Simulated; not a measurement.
# V_N in AlN (P6_3mc), charge 0

Aim: the structure, spin and electronic states of V_N in AlN (P6_3mc) with charge 0. The model is a cell of 96 host atoms with 1 N taken out.

Program: an electronic-structure code. Level of theory: plane-wave PAW DFT, LDA; relaxation and single points of a defect supercell. Results are calculated unless marked as measured.

## Step 1: The structure

The cell holds 95 atoms: 48 Al and 47 N. Cell: a = 10.700 Å, b = 10.700 Å, c = 9.887 Å, α = 90.0°, β = 90.0°, γ = 120.0°. It derives from AlN (space group P6_3mc). Nearest the centre at fractional (0.500, 0.667, 0.441): Al77 at 1.88 Å, Al30 at 1.88 Å, Al76 at 1.88 Å, Al73 at 1.89 Å, N80 at 3.05 Å, N33 at 3.05 Å, N79 at 3.05 Å, N91 at 3.05 Å.

The host's dielectric constants go in as inputs: (4.45, 4.45, 4.68) for the electrons alone, (7.99, 7.99, 9.48) with the ions, computed on the host (DFPT, PBEsol, on the LDA cell), and a cell off the functional's own equilibrium shifts the ionic part.

The cell's shortest repeat is 9.9 Å.

The total moment is held at 1 μB.

## Step 2: Relaxing the atoms, LDA

Random displacements of about 0.05 Å break the site symmetry at the start, so that the relaxation can reach a distorted minimum if there is one. Forces are taken at the zone centre alone. The electron count is odd, so at least one spin is unpaired; this run locks the moment at 1 μB.

Input file q0_M1.relax_smeared/input.yaml:

```yaml
crystal:
  lattice:
    - [9.26622592, 5.34985803, 0.0]
    - [-9.26622592, 5.34985803, 0.0]
    - [0.0, 0.0, 9.88687876]
  atoms:
    - { symbol: Al, position: [0.0, 0.16666667, 0.25001008] }
    - { symbol: Al, position: [0.16666667, 0.0, 0.25001008] }
    - { symbol: Al, position: [0.33333333, 0.33333333, 0.25001008] }
    - { symbol: Al, position: [0.0, 0.33333333, 0.50000803] }
    - { symbol: Al, position: [0.16666667, 0.16666667, 0.50000803] }
    - { symbol: Al, position: [0.33333333, 0.0, 0.50000803] }
    - { symbol: "N", position: [0.0, 0.33333333, 0.19098612] }
    - { symbol: "N", position: [0.16666667, 0.16666667, 0.19098612] }
    - { symbol: "N", position: [0.33333333, 0.0, 0.19098612] }
    - { symbol: "N", position: [0.0, 0.16666667, 0.44098576] }
    - { symbol: "N", position: [0.16666667, 0.0, 0.44098576] }
    - { symbol: "N", position: [0.33333333, 0.33333333, 0.44098576] }
    - { symbol: Al, position: [0.0, 0.16666667, 0.75001008] }
    - { symbol: Al, position: [0.16666667, 0.0, 0.75001008] }
    - { symbol: Al, position: [0.33333333, 0.33333333, 0.75001008] }
    - { symbol: Al, position: [0.0, 0.33333333, 1.00000803] }
    - { symbol: Al, position: [0.16666667, 0.16666667, 1.00000803] }
    - { symbol: Al, position: [0.33333333, 0.0, 1.00000803] }
    - { symbol: "N", position: [0.0, 0.33333333, 0.69098612] }
    - { symbol: "N", position: [0.16666667, 0.16666667, 0.69098612] }
    - { symbol: "N", position: [0.33333333, 0.0, 0.69098612] }
    - { symbol: "N", position: [0.0, 0.16666667, 0.94098576] }
    - { symbol: "N", position: [0.16666667, 0.0, 0.94098576] }
    - { symbol: "N", position: [0.33333333, 0.33333333, 0.94098576] }
    - { symbol: Al, position: [0.0, 0.66666667, 0.25001008] }
    - { symbol: Al, position: [0.16666667, 0.5, 0.25001008] }
    - { symbol: Al, position: [0.33333333, 0.83333333, 0.25001008] }
    - { symbol: Al, position: [0.0, 0.83333333, 0.50000803] }
    - { symbol: Al, position: [0.16666667, 0.66666667, 0.50000803] }
    - { symbol: Al, position: [0.33333333, 0.5, 0.50000803] }
    - { symbol: "N", position: [0.0, 0.83333333, 0.19098612] }
    - { symbol: "N", position: [0.16666667, 0.66666667, 0.19098612] }
    - { symbol: "N", position: [0.33333333, 0.5, 0.19098612] }
    - { symbol: "N", position: [0.0, 0.66666667, 0.44098576] }
    - { symbol: "N", position: [0.16666667, 0.5, 0.44098576] }
    - { symbol: "N", position: [0.33333333, 0.83333333, 0.44098576] }
    - { symbol: Al, position: [0.0, 0.66666667, 0.75001008] }
    - { symbol: Al, position: [0.16666667, 0.5, 0.75001008] }
    - { symbol: Al, position: [0.33333333, 0.83333333, 0.75001008] }
    - { symbol: Al, position: [0.0, 0.83333333, 1.00000803] }
    - { symbol: Al, position: [0.16666667, 0.66666667, 1.00000803] }
    - { symbol: Al, position: [0.33333333, 0.5, 1.00000803] }
    - { symbol: "N", position: [0.0, 0.83333333, 0.69098612] }
    - { symbol: "N", position: [0.16666667, 0.66666667, 0.69098612] }
    - { symbol: "N", position: [0.33333333, 0.5, 0.69098612] }
    - { symbol: "N", position: [0.0, 0.66666667, 0.94098576] }
    - { symbol: "N", position: [0.16666667, 0.5, 0.94098576] }
    - { symbol: "N", position: [0.33333333, 0.83333333, 0.94098576] }
    - { symbol: Al, position: [0.5, 0.16666667, 0.25001008] }
    - { symbol: Al, position: [0.66666667, 0.0, 0.25001008] }
    - { symbol: Al, position: [0.83333333, 0.33333333, 0.25001008] }
    - { symbol: Al, position: [0.5, 0.33333333, 0.50000803] }
    - { symbol: Al, position: [0.66666667, 0.16666667, 0.50000803] }
    - { symbol: Al, position: [0.83333333, 0.0, 0.50000803] }
    - { symbol: "N", position: [0.5, 0.33333333, 0.19098612] }
    - { symbol: "N", position: [0.66666667, 0.16666667, 0.19098612] }
    - { symbol: "N", position: [0.83333333, 0.0, 0.19098612] }
    - { symbol: "N", position: [0.5, 0.16666667, 0.44098576] }
    - { symbol: "N", position: [0.66666667, 0.0, 0.44098576] }
    - { symbol: "N", position: [0.83333333, 0.33333333, 0.44098576] }
    - { symbol: Al, position: [0.5, 0.16666667, 0.75001008] }
    - { symbol: Al, position: [0.66666667, 0.0, 0.75001008] }
    - { symbol: Al, position: [0.83333333, 0.33333333, 0.75001008] }
    - { symbol: Al, position: [0.5, 0.33333333, 1.00000803] }
    - { symbol: Al, position: [0.66666667, 0.16666667, 1.00000803] }
    - { symbol: Al, position: [0.83333333, 0.0, 1.00000803] }
    - { symbol: "N", position: [0.5, 0.33333333, 0.69098612] }
    - { symbol: "N", position: [0.66666667, 0.16666667, 0.69098612] }
    - { symbol: "N", position: [0.83333333, 0.0, 0.69098612] }
    - { symbol: "N", position: [0.5, 0.16666667, 0.94098576] }
    - { symbol: "N", position: [0.66666667, 0.0, 0.94098576] }
    - { symbol: "N", position: [0.83333333, 0.33333333, 0.94098576] }
    - { symbol: Al, position: [0.5, 0.66666667, 0.25001008] }
    - { symbol: Al, position: [0.66666667, 0.5, 0.25001008] }
    - { symbol: Al, position: [0.83333333, 0.83333333, 0.25001008] }
    - { symbol: Al, position: [0.5, 0.83333333, 0.50000803] }
    - { symbol: Al, position: [0.66666667, 0.66666667, 0.50000803] }
    - { symbol: Al, position: [0.83333333, 0.5, 0.50000803] }
    - { symbol: "N", position: [0.5, 0.83333333, 0.19098612] }
    - { symbol: "N", position: [0.66666667, 0.66666667, 0.19098612] }
    - { symbol: "N", position: [0.83333333, 0.5, 0.19098612] }
    - { symbol: "N", position: [0.66666667, 0.5, 0.44098576] }
    - { symbol: "N", position: [0.83333333, 0.83333333, 0.44098576] }
    - { symbol: Al, position: [0.5, 0.66666667, 0.75001008] }
    - { symbol: Al, position: [0.66666667, 0.5, 0.75001008] }
    - { symbol: Al, position: [0.83333333, 0.83333333, 0.75001008] }
    - { symbol: Al, position: [0.5, 0.83333333, 1.00000803] }
    - { symbol: Al, position: [0.66666667, 0.66666667, 1.00000803] }
    - { symbol: Al, position: [0.83333333, 0.5, 1.00000803] }
    - { symbol: "N", position: [0.5, 0.83333333, 0.69098612] }
    - { symbol: "N", position: [0.66666667, 0.66666667, 0.69098612] }
    - { symbol: "N", position: [0.83333333, 0.5, 0.69098612] }
    - { symbol: "N", position: [0.5, 0.66666667, 0.94098576] }
    - { symbol: "N", position: [0.66666667, 0.5, 0.94098576] }
    - { symbol: "N", position: [0.83333333, 0.83333333, 0.94098576] }
  host:
    repeats: [2, 2, 2]
    atoms:
      - { symbol: Al, position: [0.0, 0.33333333, 0.50002017] }
      - { symbol: Al, position: [0.33333333, 0.0, 0.50002017] }
      # ... 10 more atoms of the perfect host
basis:
  ecutwfc: 420
  xc_grid: 2
hamiltonian:
  xc: lda
kpoints:
  mp_grid: { grid: [1, 1, 1] }
magnetization:
  spin_polarized: true
  initial_magnetization: 1
  spin_locking: { lock_magnetization: hard }
scf:
  occupations: { method: fermi_dirac, width: 0.01 }
  max_iter: 60
output:
  forces: true
  charged_corrections:
    epsilon: [4.45, 4.45, 4.68]
    static_epsilon: [7.99, 7.99, 9.48]
    defect_position: [0.5, 0.666667, 0.440986]
relax:
  f_tol: 0.01
  max_steps: 80
  random_displacement: { amplitude: 0.05, seed: 4986 }
checkpoint:
  write: "../q0_M1.relax_smeared.run"
  compress: false
  write_wavefunctions: true
  write_every: 100000
```

Run with:

```console
$ dft run input.yaml --threads 4 --pin off --max-ram 9420MiB --backend cpu --events-out ev --progress --plain --runs-dir out
```

Numbers of over 12 decimals in the logs are rounded to 6 here.

Output:

```text
[... repeated set-up lines and file paths are left out, and long positions are rounded to six places ...]
Engine: dft, aarch64-unknown-linux-gnu
Pseudopotentials: kind: paw
Pseudopotential: Al, paw, valence charge 3, recommended cutoff 420 eV (normal), Al.paw
Pseudopotential: N, paw, valence charge 5, recommended cutoff 420 eV (normal), N.paw
Functional definition: SPW92
  exchange = slater_x
  correlation = pw_c
Crystal: 95 atoms, lattice volume = 980.244 Å³
Basis set: ecut = 420 eV, 19239 PW (Γ), exchange–correlation on 144×144×144 points (8 copies of the dense FFT grid, shifted against one another)
Bands: 285, of which v1, the nominal top of the filled ones, is band 190 counted from 1 (189 counted from 0)
Symmetry: 1 space group operations
k-points: 1
Non-local potential: Al, projectors of the file, l = 0: 2, l = 1: 2, l = 2: 1
Non-local potential: N, projectors of the file, l = 0: 2, l = 1: 2, l = 2: 1
PAW form: soft (Blöchl's): semilocal exchange-correlation on the pseudo side does not see the compensation charge
PAW frozen core: Al, regenerated for the run's functional, and the local potential with it (the file was generated under x = pbe(κ = 0.804, μ = 0.219515), c = pbe(β = 0.066725))
PAW frozen core: N, regenerated for the run's functional, and the local potential with it (the file was generated under x = pbe(κ = 0.804, μ = 0.219515), c = pbe(β = 0.066725))
PAW one-centre angular grid: Al, 110 points (default); XC on 64 Gauss nodes
PAW one-centre angular grid: N, 110 points (default); XC on 64 Gauss nodes
Initial density: superposition of atomic densities (chi_scale 0.1, normalization cell, long waves kept (reshape's long-wave potential 0.19 eV rms))
Starting moments: Σ|m| = 1 μB on 95 of 95 sites
Initial wavefunctions: pseudopotential atomic-orbital guess
Functional: x = slater, c = lda
SCF iter   1: F=—  HF=-42401.700363 eV  |F-HF|=—  |Δ(HF+E_count)|=         —  Δρ=6.85e-2 (↑6.81e-2 ↓6.85e-2)  dr2=2.21e2  dr2_m=5.46e-2  M=1.000 μB ∫|m|=1.016 μB  β_m=0.30  ethr=3.10e-3  ⟨swp⟩=6.0  Hψ=2500  notcnv=0  defer=28
preconditioner: auto → Resta (q_TF=auto, 2.329 Å⁻¹)  ε∞=3.6  [insulator: Δε(μ)=0.097 eV  Ē_g=14.209 eV  σ=0.010 eV  W_gap=0.98  n_scr=198 (ndim 8)  ℏωp=23.1 eV  f_vac=0.000  D(μ)=1.52/eV (n_scr^D=0)  ε∞_Penn≈3.6]
spin=Collinear: Resta preconditioning applied to the charge; magnetization (m = ρ↑ − ρ↓) channel mixes plain (no charge-response kernel on spin).
SCF iter   2: F=—  HF=-42347.055631 eV  |F-HF|=—  |Δ(HF+E_count)|=    5.46e1  Δρ=3.24e-2 (↑3.21e-2 ↓3.24e-2)  dr2=5.06e1  dr2_m=2.89e-2  M=1.000 μB ∫|m|=1.012 μB  β_m=0.42  ethr=3.10e-3  ⟨swp⟩=3.0  Hψ=1063  notcnv=0  defer=176
SCF iter   3: F=—  HF=-42331.357882 eV  |F-HF|=—  |Δ(HF+E_count)|=    1.57e1  Δρ=1.34e-2 (↑1.34e-2 ↓1.34e-2)  dr2=3.99e0  dr2_m=4.88e-3  M=1.000 μB ∫|m|=1.021 μB  β_m=0.68  ethr=3.10e-3  ⟨swp⟩=2.0  Hψ=1032  notcnv=0  defer=176
SCF iter   4: F=—  HF=-42330.025046 eV  |F-HF|=—  |Δ(HF+E_count)|=    1.33e0  Δρ=1.28e-3 (↑1.28e-3 ↓1.24e-3)  dr2=5.32e-2  dr2_m=2.63e-4  M=1.000 μB ∫|m|=1.039 μB  β_m=0.76  ethr=1.05e-3  ⟨swp⟩=2.0  Hψ=536  notcnv=0  defer=176
SCF iter   5: F=—  HF=-42330.022776 eV  |F-HF|=—  |Δ(HF+E_count)|=   2.27e-3  Δρ=6.32e-4 (↑6.32e-4 ↓5.17e-4)  dr2=1.26e-2  dr2_m=2.73e-4  M=1.000 μB ∫|m|=1.034 μB  β_m=0.73  ethr=1.40e-5  ⟨swp⟩=3.0  Hψ=923  notcnv=0  defer=176
SCF iter   6: F=—  HF=-42330.021645 eV  |F-HF|=—  |Δ(HF+E_count)|=   1.13e-3  Δρ=3.09e-4 (↑3.09e-4 ↓2.19e-4)  dr2=2.69e-3  dr2_m=8.95e-5  M=1.000 μB ∫|m|=1.036 μB  β_m=0.71  ethr=3.33e-6  ⟨swp⟩=2.0  Hψ=758  notcnv=0  defer=176
SCF iter   7: F=—  HF=-42330.021604 eV  |F-HF|=—  |Δ(HF+E_count)|=   4.09e-5  Δρ=1.37e-4 (↑1.37e-4 ↓1.13e-4)  dr2=5.98e-4  dr2_m=1.06e-5  M=1.000 μB ∫|m|=1.036 μB  β_m=0.63  ethr=7.09e-7  ⟨swp⟩=2.0  Hψ=612  notcnv=0  defer=176
SCF iter   8: F=—  HF=-42330.022573 eV  |F-HF|=—  |Δ(HF+E_count)|=   9.68e-4  Δρ=2.63e-5 (↑2.63e-5 ↓2.48e-5)  dr2=2.47e-5  dr2_m=1.26e-7  M=1.000 μB ∫|m|=1.036 μB  β_m=0.71  ethr=1.58e-7  ⟨swp⟩=3.0  Hψ=773  notcnv=0  defer=176
SCF iter   9: F=—  HF=-42330.022577 eV  |F-HF|=—  |Δ(HF+E_count)|=   4.45e-6  Δρ=1.10e-5 (↑1.10e-5 ↓9.59e-6)  dr2=4.43e-6  dr2_m=4.02e-8  M=1.000 μB ∫|m|=1.036 μB  β_m=0.63  ethr=6.53e-9  ⟨swp⟩=2.0  Hψ=635  notcnv=0  defer=176
SCF iter  10: F=-42330.022577 eV  HF=-42330.022577 eV  |F-HF|=9.91e-8  |Δ(HF+E_count)|=   4.09e-7  Δρ=2.99e-6 (↑2.99e-6 ↓2.27e-6)  dr2=2.53e-7  dr2_m=8.18e-9  M=1.000 μB ∫|m|=1.036 μB  ethr=6.60e-10  ⟨swp⟩=3.0  Hψ=1310  notcnv=0
SCF 1 converged in 10 iterations: F = -42330.022577 eV  dr2 = 2.53e-7
  greatest PAW one-centre occupation: 0.788 electrons in one spin orbital (limit 2), on the N atom at site 35 (counted from 0), in its partial waves of l = 0
relax step   1: F+E_penalty+E_count = -42330.02257674 eV  Δ(F+E_penalty+E_count) = +0.000e0 eV  max|allowed force component| = 1.932e0 eV/Å  Δτ_max = 0.0000 Å  (10 SCF iters, dr2 threshold 2.50e-6 eV, accepted)
[...]
relax step   2: F+E_penalty+E_count = -42331.79719462 eV  Δ(F+E_penalty+E_count) = -1.775e0 eV  max|allowed force component| = 1.028e0 eV/Å  Δτ_max = 0.0680 Å  (6 SCF iters, dr2 threshold 1.00e-4 eV, accepted)
[...]
relax step   8: F+E_penalty+E_count = -42332.30838004 eV  Δ(F+E_penalty+E_count) = +2.490e-1 eV  max|allowed force component| = 1.214e0 eV/Å  Δτ_max = 0.1924 Å  (8 SCF iters, dr2 threshold 7.33e-6 eV, rejected (line search))
relax step   9: F+E_penalty+E_count = -42332.59409004 eV  Δ(F+E_penalty+E_count) = -3.675e-2 eV  max|allowed force component| = 3.170e-1 eV/Å  Δτ_max = 0.0962 Å  (9 SCF iters, accepted)
relax step  10: F+E_penalty+E_count = -42332.61631508 eV  Δ(F+E_penalty+E_count) = -2.223e-2 eV  max|allowed force component| = 2.582e-1 eV/Å  Δτ_max = 0.0199 Å  (4 SCF iters, dr2 threshold 1.00e-4 eV, accepted)
relax step  11: F+E_penalty+E_count = -42332.59528915 eV  Δ(F+E_penalty+E_count) = +2.103e-2 eV  max|allowed force component| = 5.988e-1 eV/Å  Δτ_max = 0.1448 Å  (7 SCF iters, dr2 threshold 4.42e-5 eV, rejected (line search))
relax step  12: F+E_penalty+E_count = -42332.66151765 eV  Δ(F+E_penalty+E_count) = -4.520e-2 eV  max|allowed force component| = 1.144e-1 eV/Å  Δτ_max = 0.0722 Å  (9 SCF iters, accepted)
relax step  13: F+E_penalty+E_count = -42332.61116460 eV  Δ(F+E_penalty+E_count) = +5.035e-2 eV  max|allowed force component| = 4.601e-1 eV/Å  Δτ_max = 0.0750 Å  (8 SCF iters, dr2 threshold 2.57e-6 eV, rejected (line search))
relax step  14: F+E_penalty+E_count = -42332.66491399 eV  Δ(F+E_penalty+E_count) = -3.396e-3 eV  max|allowed force component| = 3.233e-2 eV/Å  Δτ_max = 0.0333 Å  (8 SCF iters, accepted)
relax step  15: F+E_penalty+E_count = -42332.66591237 eV  Δ(F+E_penalty+E_count) = -9.984e-4 eV  max|allowed force component| = 3.262e-2 eV/Å  Δτ_max = 0.0141 Å  (8 SCF iters, accepted)
relax step  16: F+E_penalty+E_count = -42332.66506654 eV  Δ(F+E_penalty+E_count) = +8.458e-4 eV  max|allowed force component| = 8.152e-2 eV/Å  Δτ_max = 0.0100 Å  (7 SCF iters, rejected (line search))
[...]
relax step  17: F+E_penalty+E_count = -42332.66634815 eV  Δ(F+E_penalty+E_count) = -4.358e-4 eV  max|allowed force component| = 3.882e-3 eV/Å  Δτ_max = 0.0038 Å  (7 SCF iters, accepted)
NSCF: frozen V_eff on 1 k-points
the band table was solved once a step of the walk had ended and its energy, with any forces and stress, was formed, with the checks that follow a solve (2545 applications of the Hamiltonian). They found nothing against the state; [...]
SCF converged after 7 iterations
Stability checked in part: among states of this total moment the steps that led to this state did not find it unstable. No probe was made; neither looks for a lower state of another moment (fixed_total_moment; see scf.lower_state_search)
Magnetization: 1.0000 μB (190.0000 up, 189.0000 down)
Absolute magnetization: 1.0549 μB (∫|ρ↑−ρ↓|, with the PAW one-centre terms)
Spin contamination: 0.0020 ħ² per cell (⟨S²⟩ above its minimum at these occupations)
Per-site moments (μB) at R_I (Å): [(1.648629348291983e-5, 0.772706), (8.770753900931569e-5, 0.773858), (0.000112046, 0.772636), [... 92 left out ...]
Free energy (F): -42332.666348 eV
Harris-Foulkes:  -42332.666348 eV  (|F-HF|=5.82e-11)
Internal energy: -42332.666348 eV  (E = F + TS)
E sigma→0 (E₀):  -42332.666348 eV
Fermi energy:    10.672537 (↑ 10.793979, ↓ 9.098248) eV
--- Per-component energies (eV) ---
  E_band       = 684.809713
  E_kinetic    = 7530.324371
  E_local      = -10702.432069  (includes V_loc(G=0)·N_el)
  E_nonlocal   = 2719.047856
  E_hartree    = 3701.842051
  E_xc         = -4776.855808
  E_vxc        = -5097.881021  (∫ρ·V_xc dr)
  E_paw        = -26861.913772  (= ΣΔE_a)
  E_vpaw       = -1167.937173  (= ΣTr[D̂ρ^β])
  E_aug_tail   = 0.004277  (compensation charges beyond the density's cutoff)
  E_ewald      = -13949.119718
  E_core_change = 6.436463  (= ΣΔE_core)
  E_smearing   = -0.000000  (= −TS)
  E_closure    = 0.000000  (closes the sum)
  Σ components = -42332.666348   (vs F -42332.666348, Δ=0.00e0)
--- Forces (eV/Å), atoms counted from 1 ---
  atom   1  Al    -0.00027380    -0.00163798    -0.00020347
  atom   2  Al    -0.00029076     0.00016095     0.00014858
  [... 27 atoms left out ...]
  atom  30  Al    -0.00135932     0.00049083     0.00266706
  [... 2 atoms left out ...]
  atom  33  N      0.00083922     0.00066492    -0.00066548
  [... 11 atoms left out ...]
  atom  45  N      0.00064909    -0.00009816     0.00206493
  [... 27 atoms left out ...]
  atom  73  Al     0.00138757     0.00218643     0.00284023
  [... 2 atoms left out ...]
  atom  76  Al    -0.00255671    -0.00388242     0.00028795
  atom  77  Al     0.00071945    -0.00007536    -0.00098135
  [... 1 atom left out ...]
  atom  79  N      0.00082966     0.00120008    -0.00107760
  atom  80  N      0.00189456     0.00093696    -0.00065391
  [... 9 atoms left out ...]
  atom  90  N      0.00072650     0.00100401     0.00011253
  atom  91  N     -0.00022242     0.00058393     0.00002792
  [... 4 atoms left out ...]
  max |Σ_I F_I| component: 4.36e-6 eV/Å
--- Band table (eV) ---
  k-point 0 ↑: bands = ["-8.1077", "-7.2060", "-7.1845", "-7.1242", [... 277 left out ...] "17.3682", "17.4702", "17.5334", "17.6789"]
  k-point 0 ↓: bands = ["-8.1005", "-7.1967", "-7.1782", "-7.1095", [... 277 left out ...] "17.3879", "17.4980", "17.5726", "17.7047"]
--- Relaxed structure (17 steps of the walk, 13 accepted, 0 SCFs on fresh bases) ---
  F+E_penalty+E_count = -42332.66634815 eV   max|allowed force component| = 3.882e-3 eV/Å
  atoms:
    - { symbol: Al, position: [0.000277, 0.166613, 0.250759] }
    - { symbol: Al, position: [0.165895, -0.000133, 0.250564] }
    [... 27 atoms left out ...]
    - { symbol: Al, position: [0.343161, 0.499555, 0.505146] }
    [... 2 atoms left out ...]
    - { symbol: N, position: [0.336471, 0.502669, 0.193273] }
    [... 11 atoms left out ...]
    - { symbol: N, position: [0.331446, 0.496879, 0.695749] }
    [... 27 atoms left out ...]
    - { symbol: Al, position: [0.500227, 0.675307, 0.249356] }
    [... 2 atoms left out ...]
    - { symbol: Al, position: [0.500290, 0.831600, 0.490653] }
    - { symbol: Al, position: [0.657335, 0.656662, 0.505180] }
    [... 1 atom left out ...]
    - { symbol: N, position: [0.500241, 0.839608, 0.184798] }
    - { symbol: N, position: [0.663996, 0.666440, 0.193274] }
    [... 9 atoms left out ...]
    - { symbol: N, position: [0.500255, 0.829689, 0.684450] }
    - { symbol: N, position: [0.669060, 0.665687, 0.695776] }
    [... 4 atoms left out ...]
```

The job ended after 3.7 min (4 threads of Arm Neoverse V1, shared host; peak memory 1.7 GiB; 14 min of CPU time).

Step by step:

```csv
step,energy less that of the first step (eV),largest force component (eV/Å)
1,0.0000,1.9320
2,-1.7746,1.0278
3,-2.2271,1.5337
4,-2.4702,0.4323
5,-2.5238,0.1085
6,-2.5285,0.0755
7,-2.5348,0.1230
8,-2.2858,1.2140
9,-2.5715,0.3170
10,-2.5937,0.2582
11,-2.5727,0.5988
12,-2.6389,0.1144
13,-2.5886,0.4601
14,-2.6423,0.0323
15,-2.6433,0.0326
16,-2.6425,0.0815
17,-2.6438,0.0039
```

Relaxation steps 8, 11, 13, 16 were tried and not accepted.

The atoms that moved most (Å, from the sites as typed, ahead of the random displacement, the mean shift of all atoms taken out):

```csv
atom,dx,dy,dz,length
Al77,-0.001,-0.102,0.047,0.113
Al30,0.088,0.052,0.047,0.112
Al73,-0.085,0.049,-0.010,0.098
N79,-0.063,0.036,-0.065,0.097
Al76,0.012,-0.006,-0.096,0.097
N90,0.029,-0.017,-0.068,0.076
N83,-0.020,-0.070,0.019,0.075
N35,0.050,0.052,0.019,0.075
```

The largest force component ends at 0.0039 eV/Å, within the tolerance of 0.01 eV/Å. The energy fell by 2.64 eV, counted from the randomly displaced start.

The atoms nearest to the centre after the run:

```csv
atom,distance (Å)
Al76,1.830
Al30,1.848
Al77,1.852
Al73,1.897
N90,2.972
N33,3.011
N80,3.014
N35,3.016
N83,3.021
Al84,3.043
```

(Continued in part 2 of 2.)

[Logs are printed without paths, hosts, clocks, repeated set-up lines and the standing remarks that a program may print on its own settings, such as how far it seeks lower states.]

[Hosts, paths, dates, database ids (printed as entryN), source tags and the programs' standing remarks are cut or masked in the printed files.]

[A defect's name tells the site on which it was built; relaxed atoms can leave that site.]

[For some hosts the program warned that the k-mesh of the response run may be too coarse for force constants and the static dielectric constant; such warnings are not shown here.]
